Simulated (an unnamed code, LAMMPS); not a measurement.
# Glassy 67SiO2-8Al2O3-4FeO-8MgO-4CaO-4Na2O-4TiO2 (mol %) (72 atoms): a short ab initio trajectory

Aim: follow glassy 67SiO2-8Al2O3-4FeO-8MgO-4CaO-4Na2O-4TiO2 (mol %) (72 atoms) for a short time with forces from DFT, then look at structure and electrons in the last frame.

Method: Kohn-Sham DFT, PBE, PAW (set soft_2), plane waves, in the unnamed code.

## 1. The structure

The cell holds 72 atoms: 16 Si, 4 Al, 1 Fe, 2 Mg, 1 Ca, 2 Na, 1 Ti and 45 O. Cell: a = 9.773 Å, b = 9.773 Å, c = 9.773 Å, α = 90.0°, β = 90.0°, γ = 90.0°. 72 atoms (16 Si, 4 Al, 1 Fe, 2 Mg, 1 Ca, 2 Na, 1 Ti, 45 O) placed at random at 2.52 g/cm³, melted at 3000 K for 20 ps at fixed volume with the Buckingham and Coulomb pair potential of Guillot and Sator (Geochim. Cosmochim. Acta 71, 1249 (2007)) with the boron terms of Wang et al. (J. Non-Cryst. Solids 498, 294 (2018)). Quenched from 3000 K to 300 K at 20 K/ps and fixed volume, held 10 ps at zero pressure.

What the set-up can't give: The quench rate of 20 K/ps is orders of magnitude faster than experiment, which tends to freeze in extra defects. The network of bonds at the start is that of the classical potential that made the cell. Without a Hubbard term or exact exchange, open shells on Fe are likely too delocalised. Only the Γ point is sampled, in a cell whose shortest periodic width is 10 Å.

## 2. How the cell was made

A classical potential supplies the starting structure, since it reaches far longer times than DFT.

This step: classical MD, Buckingham and Coulomb pair potential of Guillot and Sator (Geochim. Cosmochim. Acta 71, 1249 (2007)) with the boron terms of Wang et al. (J. Non-Cryst. Solids 498, 294 (2018)) (LAMMPS 22 Jul 2025 - Update 4).

in.lmp

```
# melt-quench of Si16Al4Fe1Mg2Ca1Na2Ti1O45
units metal
atom_style charge
boundary p p p
region box block 0 10.0010 0 10.0010 0 10.0010
create_box 8 box
mass 1 28.0850   # Si
mass 2 26.9815   # Al
mass 3 55.8450   # Fe
mass 4 24.3050   # Mg
mass 5 40.0780   # Ca
mass 6 22.9898   # Na
mass 7 47.8670   # Ti
mass 8 15.9990   # O
create_atoms 1 random 16 331524 NULL overlap 1.5 maxtry 2000
create_atoms 2 random 4 331531 NULL overlap 1.5 maxtry 2000
create_atoms 3 random 1 331538 NULL overlap 1.5 maxtry 2000
create_atoms 4 random 2 331545 NULL overlap 1.5 maxtry 2000
create_atoms 5 random 1 331552 NULL overlap 1.5 maxtry 2000
create_atoms 6 random 2 331559 NULL overlap 1.5 maxtry 2000
create_atoms 7 random 1 331566 NULL overlap 1.5 maxtry 2000
create_atoms 8 random 45 331573 NULL overlap 1.5 maxtry 2000
pair_style buck/coul/long 9.0
pair_coeff * * 0.0 1.0 0.0
pair_coeff 1 8 50306.10 0.161 46.2978   # Si-O
pair_coeff 2 8 28538.42 0.172 34.5778   # Al-O
pair_coeff 3 8 13032.93 0.19 0   # Fe-O
pair_coeff 4 8 32652.64 0.178 27.281   # Mg-O
pair_coeff 5 8 155667.70 0.178 42.2597   # Ca-O
pair_coeff 6 8 120303.80 0.17 0   # Na-O
pair_coeff 7 8 50126.64 0.178 46.2978   # Ti-O
pair_coeff 8 8 9022.79 0.265 85.0921   # O-O
set type 1 charge 1.89
set type 2 charge 1.4175
# [... 27 lines left out ...]
fix md all nvt temp 3000 300 0.1
run 135000 post no
unfix md
thermo 3333
fix md all npt temp 300 300 0.1 iso 0 0 1
run 10000 post no
unfix md
write_dump all custom glass.dump id type xs ys zs modify sort id
```

Run with:

```sh
> lmp -in in.lmp -log none -nocite
```

Numbers of over 12 decimals in the logs are rounded to 6 here.

The program printed:

```text
LAMMPS (22 Jul 2025 - Update 4)
Created orthogonal box = (0 0 0) to (10.001 10.001 10.001)
Created 16 atoms
Created 4 atoms
Created 1 atoms
Created 2 atoms
Created 1 atoms
Created 2 atoms
Created 1 atoms
Created 45 atoms
PPPM initialization ...
  G vector (1/distance) = 0.33302406
  grid = 9 9 9
  estimated relative force accuracy = 4.9790795e-05
   Step          Time           Temp          PotEng         Press         Density
         0   0              0              1.8255404      1401457.7      2.5159921
        87   0.087          0             -10.140508     -28249.261      2.5159921
[... 19 lines left out ...]
[... 1 line left out ...]
   Step          Time           Temp          PotEng         Press         Density
[... 12 lines left out ...]
   Step          Time           Temp          PotEng         Press         Density
[... 1 line left out ...]
    156651   156.651        312.04185     -10.336809      6093.0394      2.770604
    159984   159.984        345.04328     -10.332495      3822.6576      2.7126617
    163317   163.317        311.40941     -10.334674      6574.321       2.7404215
    166000   166            286.51081     -10.338882     -1985.6605      2.6958504
```

## 3. Single point at the start

The forces at the start show how far the geometry lies from a minimum of this functional.

input.yaml

```yaml
crystal:
  lattice:
    - [9.77345, 0.0, 0.0]
    - [0.0, 9.77345, 0.0]
    - [0.0, 0.0, 9.77345]
  atoms:
    - { symbol: Si, position: [0.12366, 0.33828, 0.26665] }
    - { symbol: Si, position: [0.81166, 0.62571, 0.54751] }
    - { symbol: Si, position: [0.50634, 0.98478, 0.70154] }
    - { symbol: Si, position: [0.80099, 0.98368, 0.39009] }
    - { symbol: Si, position: [0.01622, 0.64938, 0.29711] }
    - { symbol: Si, position: [0.60804, 0.50777, 0.13209] }
    - { symbol: Si, position: [0.89227, 0.71715, 0.00378] }
    - { symbol: Si, position: [0.52833, 0.4923, 0.44023] }
    - { symbol: Si, position: [0.71914, 0.05642, 0.97035] }
    - { symbol: Si, position: [0.57859, 0.17297, 0.44718] }
    - { symbol: Si, position: [0.9006, 0.05343, 0.68848] }
    - { symbol: Si, position: [0.32644, 0.40609, 0.04693] }
    - { symbol: Si, position: [0.65262, 0.7257, 0.79847] }
    - { symbol: Si, position: [0.24744, 0.84394, 0.17412] }
    - { symbol: Si, position: [0.82454, 0.35511, 0.73349] }
    - { symbol: Si, position: [0.38078, 0.57704, 0.68366] }
    - { symbol: Al, position: [0.19179, 0.68503, 0.90167] }
    - { symbol: Al, position: [0.10637, 0.0463, 0.34523] }
    - { symbol: Al, position: [0.87073, 0.32074, 0.05831] }
    - { symbol: Al, position: [0.59338, 0.83264, 0.20254] }
    - { symbol: Fe, position: [0.18763, 0.8794, 0.65369], spin: 4.0 }
    - { symbol: Mg, position: [0.99195, 0.05057, 0.10974] }
    - { symbol: Mg, position: [0.39815, 0.91262, 0.41407] }
    - { symbol: Ca, position: [0.40996, 0.10317, 0.10536] }
    - { symbol: Na, position: [0.08719, 0.45605, 0.76687] }
    - { symbol: Na, position: [0.17945, 0.21244, 0.66414] }
    - { symbol: Ti, position: [0.47929, 0.27831, 0.82012] }
    - { symbol: O, position: [0.92782, 0.67432, 0.43923] }
    - { symbol: O, position: [0.2361, 0.53092, 0.98513] }
    - { symbol: O, position: [0.52955, 0.48526, 0.27514] }
    - { symbol: O, position: [0.91697, 0.88355, 0.01876] }
    - { symbol: O, position: [0.36688, 0.41669, 0.72455] }
    - { symbol: O, position: [0.07625, 0.48961, 0.32132] }
    - { symbol: O, position: [0.24484, 0.66415, 0.73033] }
    - { symbol: O, position: [0.6813, 0.55227, 0.47018] }
    - { symbol: O, position: [0.02547, 0.28026, 0.14432] }
    - { symbol: O, position: [0.48837, 0.44684, 0.03365] }
    - { symbol: O, position: [0.86005, 0.97916, 0.54521] }
    - { symbol: O, position: [0.74692, 0.41808, 0.12728] }
    - { symbol: O, position: [0.19883, 0.94086, 0.44452] }
    - { symbol: O, position: [0.85645, 0.50049, 0.6538] }
    - { symbol: O, position: [0.57539, 0.87718, 0.81888] }
    - { symbol: O, position: [0.27268, 0.35712, 0.19834] }
    - { symbol: O, position: [0.88692, 0.37328, 0.88729] }
    - { symbol: O, position: [0.54362, 0.32985, 0.49179] }
    - { symbol: O, position: [0.05346, 0.01209, 0.72793] }
    - { symbol: O, position: [0.39885, 0.10895, 0.74052] }
    - { symbol: O, position: [0.79229, 0.04451, 0.81521] }
    - { symbol: O, position: [0.658, 0.33064, 0.74547] }
    - { symbol: O, position: [0.02361, 0.66929, 0.91102] }
    - { symbol: O, position: [0.64154, 0.95433, 0.08493] }
    - { symbol: O, position: [0.42031, 0.87081, 0.6152] }
    - { symbol: O, position: [0.59719, 0.07045, 0.58481] }
    - { symbol: O, position: [0.32723, 0.26882, 0.95587] }
    - { symbol: O, position: [0.45634, 0.10606, 0.35754] }
    - { symbol: O, position: [0.89934, 0.22161, 0.66339] }
    - { symbol: O, position: [0.58434, 0.15468, 0.93981] }
    - { symbol: O, position: [0.71969, 0.13374, 0.37414] }
    - { symbol: O, position: [0.11304, 0.2174, 0.38063] }
    - { symbol: O, position: [0.61831, 0.67165, 0.13589] }
    - { symbol: O, position: [0.40683, 0.57345, 0.51626] }
    - { symbol: O, position: [0.15269, 0.74003, 0.26194] }
    - { symbol: O, position: [0.76105, 0.67671, 0.91494] }
    - { symbol: O, position: [0.9181, 0.66503, 0.16072] }
    - { symbol: O, position: [0.94377, 0.9798, 0.30029] }
    - { symbol: O, position: [0.68661, 0.86895, 0.34971] }
    - { symbol: O, position: [0.18285, 0.99736, 0.18314] }
    - { symbol: O, position: [0.74522, 0.73333, 0.65739] }
    - { symbol: O, position: [0.52039, 0.6271, 0.76285] }
    - { symbol: O, position: [0.41287, 0.8536, 0.22594] }
    - { symbol: O, position: [0.25917, 0.80102, 0.01228] }
    - { symbol: O, position: [0.82553, 0.15036, 0.05735] }
magnetization:
  spin_polarized: true
kpoints:
  mp_grid: { grid: [1, 1, 1] }
hamiltonian:
  xc: pbe
scf:
  occupations: { method: gaussian, width: 0.025 }
  lower_state_search: "off"
output:
  forces: true
  stress: true
```

Run with:

```sh
> dft run input.yaml --threads 4 --pin off --max-ram 8192MiB --backend cpu --events-out ev --progress --plain --runs-dir out
```

The program printed:

```text
Engine: dft, aarch64-unknown-linux-gnu
Pseudopotentials: kind: paw
Pseudopotential: Si, paw, valence charge 4, recommended cutoff 420 eV (normal), Si.paw
Pseudopotential: Al, paw, valence charge 3, recommended cutoff 420 eV (normal), Al.paw
Pseudopotential: Fe, paw, valence charge 16, recommended cutoff 420 eV (normal), Fe.paw
Pseudopotential: Mg, paw, valence charge 10, recommended cutoff 420 eV (normal), Mg.paw
Pseudopotential: Ca, paw, valence charge 10, recommended cutoff 420 eV (normal), Ca.paw
Pseudopotential: Na, paw, valence charge 9, recommended cutoff 420 eV (normal), Na.paw
Pseudopotential: Ti, paw, valence charge 12, recommended cutoff 420 eV (normal), Ti.paw
Pseudopotential: O, paw, valence charge 6, recommended cutoff 420 eV (normal), O.paw
[... 5 lines on functional and potentials left out ...]
Crystal: 72 atoms, lattice volume = 933.563 Å³
Basis set: ecut = 420 eV, 18277 PW (Γ), exchange–correlation on 144×144×144 points (8 copies of the dense FFT grid, shifted against one another)
Bands: 285, of which v1, the nominal top of the filled ones, is band 211 counted from 1 (210 counted from 0)
Symmetry: 1 space group operations
Space group: P1 (ITA 1), of the structure as read, at distance tolerance 9.8e-5 Å
Magnetic group: BNS 1.1 (UNI 1), of the structure as read, at distance tolerance 9.8e-5 Å
k-points: 1
[... 17 lines on functional and potentials left out ...]
Initial density: superposition of atomic densities (chi_scale 0.1, normalization cell, long waves 25 % of neutral atoms (reshape's long-wave potential 1.25 eV rms, cloud 2.42 Å wide))
Starting moments: Σ|m| = 4 μB on 1 of 72 sites
Initial wavefunctions: pseudopotential atomic-orbital guess
Functional: x = pbe(κ = 0.804, μ = 0.219515), c = pbe(β = 0.066725)
SCF iter   1: F=—  HF=-53614.475775 eV  |F-HF|=—  |Δ(HF+E_count)|=         —  Δρ=1.29e-1 (↑5.98e-2 ↓1.29e-1)  dr2=4.42e2  dr2_m=1.93e1  M=0.004 μB ∫|m|=0.251 μB  β_m=0.30  ethr=3.10e-3  ⟨swp⟩=7.0  Hψ=2664  notcnv=0  defer=107
preconditioner: auto → Resta (q_TF=auto, 2.390 Å⁻¹)  ε∞=3.4  [insulator: Δε(μ)=0.029 eV  Ē_g=15.016 eV  σ=0.025 eV  W_gap=0.58  n_scr=202 (ndim 8)  ℏωp=23.3 eV  f_vac=0.044  D(μ)=65.22/eV (n_scr^D=738)  ε∞_Penn≈3.4]
spin=Collinear: Resta preconditioning applied to the charge; magnetization (m = ρ↑ − ρ↓) channel mixes plain (no charge-response kernel on spin).
SCF iter   2: F=—  HF=-53587.231698 eV  |F-HF|=—  |Δ(HF+E_count)|=    2.72e1  Δρ=1.46e-1 (↑1.46e-1 ↓6.63e-2)  dr2=6.60e2  dr2_m=1.97e1  M=0.040 μB ∫|m|=0.294 μB  β_m=0.30  ethr=3.10e-3  ⟨swp⟩=4.5  Hψ=1511  notcnv=0  defer=135
SCF iter   3: F=—  HF=-53561.974124 eV  |F-HF|=—  |Δ(HF+E_count)|=    2.53e1  Δρ=1.05e-1 (↑3.74e-2 ↓1.05e-1)  dr2=2.53e2  dr2_m=1.76e1  M=0.000 μB ∫|m|=0.429 μB  β_m=0.30  ethr=3.10e-3  ⟨swp⟩=3.0  Hψ=1097  notcnv=0  defer=135
Mixer restart at iter 3: flushing history
spin-set hold released at iteration 3 (the charge has settled, or the pull on large starting moments outlasts its swing): the magnetisation degrees of freedom join the quasi-Newton model from the next iteration; the mixer history was flushed
SCF iter   4: F=—  HF=-53595.078414 eV  |F-HF|=—  |Δ(HF+E_count)|=    3.31e1  Δρ=1.36e-1 (↑1.36e-1 ↓7.69e-2)  dr2=6.69e2  dr2_m=1.03e1  M=0.000 μB ∫|m|=0.194 μB  β_m=0.16  ethr=3.10e-3  ⟨swp⟩=3.5  Hψ=1289  notcnv=0  defer=140  recentre
SCF iter   5: F=—  HF=-53554.442699 eV  |F-HF|=—  |Δ(HF+E_count)|=    4.06e1  Δρ=2.69e-2 (↑2.58e-2 ↓2.69e-2)  dr2=2.66e1  dr2_m=8.95e-1  M=4.000 μB ∫|m|=4.020 μB  β_m=0.19  ethr=3.10e-3  ⟨swp⟩=3.0  Hψ=1091  notcnv=0  defer=140
SCF iter   6: F=—  HF=-53551.443239 eV  |F-HF|=—  |Δ(HF+E_count)|=    3.00e0  Δρ=2.32e-2 (↑2.00e-2 ↓2.32e-2)  dr2=1.53e1  dr2_m=9.22e-1  M=4.000 μB ∫|m|=4.033 μB  β_m=0.42  ethr=3.10e-3  ⟨swp⟩=2.5  Hψ=667  notcnv=0  defer=138
SCF iter   7: F=—  HF=-53549.047286 eV  |F-HF|=—  |Δ(HF+E_count)|=    2.40e0  Δρ=1.22e-2 (↑9.15e-3 ↓1.22e-2)  dr2=3.54e0  dr2_m=2.91e-1  M=4.000 μB ∫|m|=4.057 μB  β_m=0.53  ethr=3.10e-3  ⟨swp⟩=2.5  Hψ=1063  notcnv=0  defer=134
SCF iter   8: F=—  HF=-53548.935606 eV  |F-HF|=—  |Δ(HF+E_count)|=   1.12e-1  Δρ=3.23e-2 (↑1.03e-2 ↓3.23e-2)  dr2=2.12e1  dr2_m=1.70e0  M=4.905 μB ∫|m|=5.107 μB  β_m=0.71  ethr=8.38e-4  ⟨swp⟩=3.0  Hψ=841  notcnv=0  defer=134  recentre
SCF iter   9: F=—  HF=-53548.921367 eV  |F-HF|=—  |Δ(HF+E_count)|=   1.42e-2  Δρ=9.73e-3 (↑9.27e-3 ↓9.73e-3)  dr2=2.42e0  dr2_m=2.85e-1  M=4.000 μB ∫|m|=4.098 μB  β_m=0.60  ethr=8.38e-4  ⟨swp⟩=3.5  Hψ=1097  notcnv=0  defer=133
[...]
SCF iter  21: F=—  HF=-53548.528382 eV  |F-HF|=—  |Δ(HF+E_count)|=   5.12e-4  Δρ=1.38e-4 (↑3.08e-5 ↓1.38e-4)  dr2=8.59e-5  dr2_m=3.99e-5  M=4.000 μB ∫|m|=4.095 μB  β_m=0.81  ethr=2.82e-8  ⟨swp⟩=3.0  Hψ=1392  notcnv=0  defer=134
SCF iter  22: F=—  HF=-53548.529335 eV  |F-HF|=—  |Δ(HF+E_count)|=   9.53e-4  Δρ=8.06e-5 (↑1.96e-5 ↓8.06e-5)  dr2=2.68e-5  dr2_m=1.31e-5  M=4.000 μB ∫|m|=4.095 μB  β_m=0.89  ethr=2.04e-8  ⟨swp⟩=2.0  Hψ=858  notcnv=0  defer=134
SCF iter  23: F=—  HF=-53548.529443 eV  |F-HF|=—  |Δ(HF+E_count)|=   1.08e-4  Δρ=4.19e-5 (↑2.70e-5 ↓4.19e-5)  dr2=3.15e-5  dr2_m=1.74e-6  M=4.000 μB ∫|m|=4.095 μB  β_m=0.85  ethr=6.34e-9  ⟨swp⟩=3.0  Hψ=1284  notcnv=0  defer=134
SCF iter  24: F=—  HF=-53548.529446 eV  |F-HF|=—  |Δ(HF+E_count)|=   3.36e-6  Δρ=3.11e-5 (↑2.07e-5 ↓3.11e-5)  dr2=1.49e-5  dr2_m=1.00e-6  M=4.000 μB ∫|m|=4.096 μB  β_m=0.80  ethr=6.34e-9  ⟨swp⟩=3.0  Hψ=860  notcnv=0  defer=134
SCF iter  25: F=—  HF=-53548.529447 eV  |F-HF|=—  |Δ(HF+E_count)|=   6.68e-7  Δρ=1.71e-5 (↑9.29e-6 ↓1.71e-5)  dr2=3.88e-6  dr2_m=4.10e-7  M=4.000 μB ∫|m|=4.096 μB  β_m=0.82  ethr=3.53e-9  ⟨swp⟩=2.0  Hψ=858  notcnv=0  defer=134
SCF iter  26: F=—  HF=-53548.529447 eV  |F-HF|=—  |Δ(HF+E_count)|=   7.85e-8  Δρ=1.29e-5 (↑4.59e-6 ↓1.29e-5)  dr2=1.08e-6  dr2_m=3.15e-7  M=4.000 μB ∫|m|=4.096 μB  β_m=0.81  ethr=9.19e-10  ⟨swp⟩=2.0  Hψ=858  notcnv=0  defer=134
SCF iter  27: F=—  HF=-53548.529447 eV  |F-HF|=—  |Δ(HF+E_count)|=   1.39e-7  Δρ=5.34e-6 (↑2.89e-6 ↓5.34e-6)  dr2=3.31e-7  dr2_m=4.48e-8  M=4.000 μB ∫|m|=4.096 μB  β_m=0.86  ethr=2.56e-10  ⟨swp⟩=2.0  Hψ=856  notcnv=0  defer=134
SCF iter  28: F=—  HF=-53548.529447 eV  |F-HF|=—  |Δ(HF+E_count)|=   6.47e-8  Δρ=4.56e-6 (↑1.92e-6 ↓4.56e-6)  dr2=2.08e-7  dr2_m=3.22e-8  M=4.000 μB ∫|m|=4.096 μB  β_m=0.87  ethr=7.85e-11  ⟨swp⟩=2.0  Hψ=858  notcnv=0  defer=134
SCF iter  29: F=—  HF=-53548.529447 eV  |F-HF|=—  |Δ(HF+E_count)|=   3.84e-8  Δρ=2.62e-6 (↑1.86e-6 ↓2.62e-6)  dr2=1.28e-7  dr2_m=6.34e-9  M=4.000 μB ∫|m|=4.096 μB  β_m=0.74  ethr=4.93e-11  ⟨swp⟩=2.0  Hψ=858  notcnv=0  defer=134
SCF iter  30: F=-53548.529447 eV  HF=-53548.529447 eV  |F-HF|=1.43e-8  |Δ(HF+E_count)|=   1.59e-8  Δρ=1.66e-6 (↑7.69e-7 ↓1.66e-6)  dr2=2.63e-8  dr2_m=4.52e-9  M=4.000 μB ∫|m|=4.096 μB  ethr=2.37e-11  ⟨swp⟩=3.5  Hψ=1421  notcnv=0
SCF 1 converged in 30 iterations: F = -53548.529447 eV  dr2 = 2.63e-8
  greatest PAW one-centre occupation: 1.005 electrons in one spin orbital (limit 2), on the Fe atom at site 20 (counted from 0), in its partial waves of l = 1
SCF converged after 30 iterations
Magnetization: 4.0000 μB (213.0000 up, 209.0000 down)
Absolute magnetization: 4.0957 μB (∫|ρ↑−ρ↓|, with the PAW one-centre terms)
Spin contamination: 0.0174 ħ² per cell (⟨S²⟩ above its minimum at these occupations)
Per-site moments (μB) at R_I (Å): [(3.844183352072695e-6, 0.665244), (-8.6937253983393e-6, 0.669536), (0.000598141, 0.672736), (1.720882721722366e-5, 0.669416), (1.190471211997525e-5, 0.675551), [...]
Free energy (F): -53548.529447 eV
Harris-Foulkes:  -53548.529447 eV  (|F-HF|=1.43e-8)
Internal energy: -53548.529447 eV  (E = F + TS)
E sigma→0 (E₀):  -53548.529447 eV
Fermi energy:    5.726265 eV
--- Per-component energies (eV) ---
  E_band       = -3162.623045
  E_kinetic    = 10107.352877
  E_local      = -34378.935056  (includes V_loc(G=0)·N_el)
  E_nonlocal   = 3299.192342
  E_hartree    = 12972.759760
  E_xc         = -4879.764712
  E_vxc        = -5759.292592  (∫ρ·V_xc dr)
  E_paw        = -21610.350277  (= ΣΔE_a)
  E_vpaw       = -2376.571759  (= ΣTr[D̂ρ^β])
  E_aug_tail   = 0.115232  (compensation charges beyond the density's cutoff)
  E_ewald      = -19058.899613
  E_smearing   = -0.000000  (= −TS)
  E_closure    = 0.000000  (closes the sum)
  Σ components = -53548.529447   (vs F -53548.529447, Δ=0.00e0)
--- Forces (eV/Å), atoms counted from 1 ---
  atom   1  Si    -1.47198497     0.68581435     0.05110677
  atom   2  Si    -2.51454349    -1.52929091     0.70896431
  atom   3  Si     0.03035556    -0.67744365    -1.73050531
  atom   4  Si    -1.18339269     1.04361637    -0.16032611
  atom   5  Si    -0.28824876    -1.50407355    -1.45534173
  atom   6  Si     1.11979656     0.76805348     1.41547253
  atom   7  Si     3.09387729     3.67990066     0.10815807
  atom   8  Si     2.96907057    -2.06180521    -1.09072580
  atom   9  Si    -0.11317708    -1.04511538     0.27308606
  atom  10  Si    -1.36632136    -1.17431700     0.88487707
  atom  11  Si    -1.43374952     0.34970419     0.47699691
  atom  12  Si    -1.16631117     2.50082584    -0.34735061
  atom  13  Si    -0.54162173     0.57060954    -1.37334034
  atom  14  Si     0.47344257    -2.21753533    -1.97985635
[...]
atom  71  O      0.55939877     1.85159291     1.24193790
  atom  72  O      0.03727251    -0.74671605     0.00218785
  max |Σ_I F_I| component: 1.17e-5 eV/Å
--- Stress (GPa, compression-positive) ---
       -0.328072       1.115440       1.137300
        1.115417       0.118040       1.378006
        1.137283       1.377993       1.625508
  P = ⅓ Tr σ = 0.4718 GPa (4.718 kbar)
```

It took 30 s on 4 threads of Arm Neoverse V2, shared host; peak memory 1.9 GiB; 1.9 min of CPU time.

Reading the cycles: dr2 is the Hartree energy of the density residual (eV), the measure of convergence; HF is the Harris–Foulkes estimate of the energy, which meets the free energy F at convergence.

The run gave:

* free energy: -53548.5294 eV
* free energy per atom: -743.7296 eV/atom
* SCF cycles: 30
* pressure: 0.4718 GPa
* r.m.s. force component: 1.055 eV/Å
* longest force: 4.809 eV/Å
* Fermi energy: 5.726 eV
* total moment: 4 μB
* absolute moment: 4.096 μB

The r.m.s. force component of 1.1 eV/Å and the pressure of 0.47 GPa set the starting point.

Length of the force by element:

| element | coordination | atoms | mean length of the force (eV/Å) | spread | least | most |
| --- | --- | --- | --- | --- | --- | --- |
| Al | all | 4 | 1.73 | 0.606 | 0.784 | 2.44 |
| Ca | all | 1 | 1.24 | 0 | 1.24 | 1.24 |
| Fe | all | 1 | 1.82 | 0 | 1.82 | 1.82 |
| Mg | all | 2 | 2.31 | 0.103 | 2.20 | 2.41 |
| Na | all | 2 | 0.967 | 0.0596 | 0.907 | 1.03 |
| O | all | 45 | 1.38 | 0.613 | 0.455 | 2.80 |
| Si | all | 16 | 2.34 | 0.927 | 1.09 | 4.81 |
| Ti | all | 1 | 2.34 | 0 | 2.34 | 2.34 |

(Part 1 of 3 ends here.)

[Logs are printed without paths, hosts, clocks, repeated set-up lines and the standing remarks that a program may print on its own settings, such as how far it seeks lower states.]

[Hosts, paths, dates, database ids (printed as entryN), source tags and the programs' standing remarks are cut or masked in the printed files.]
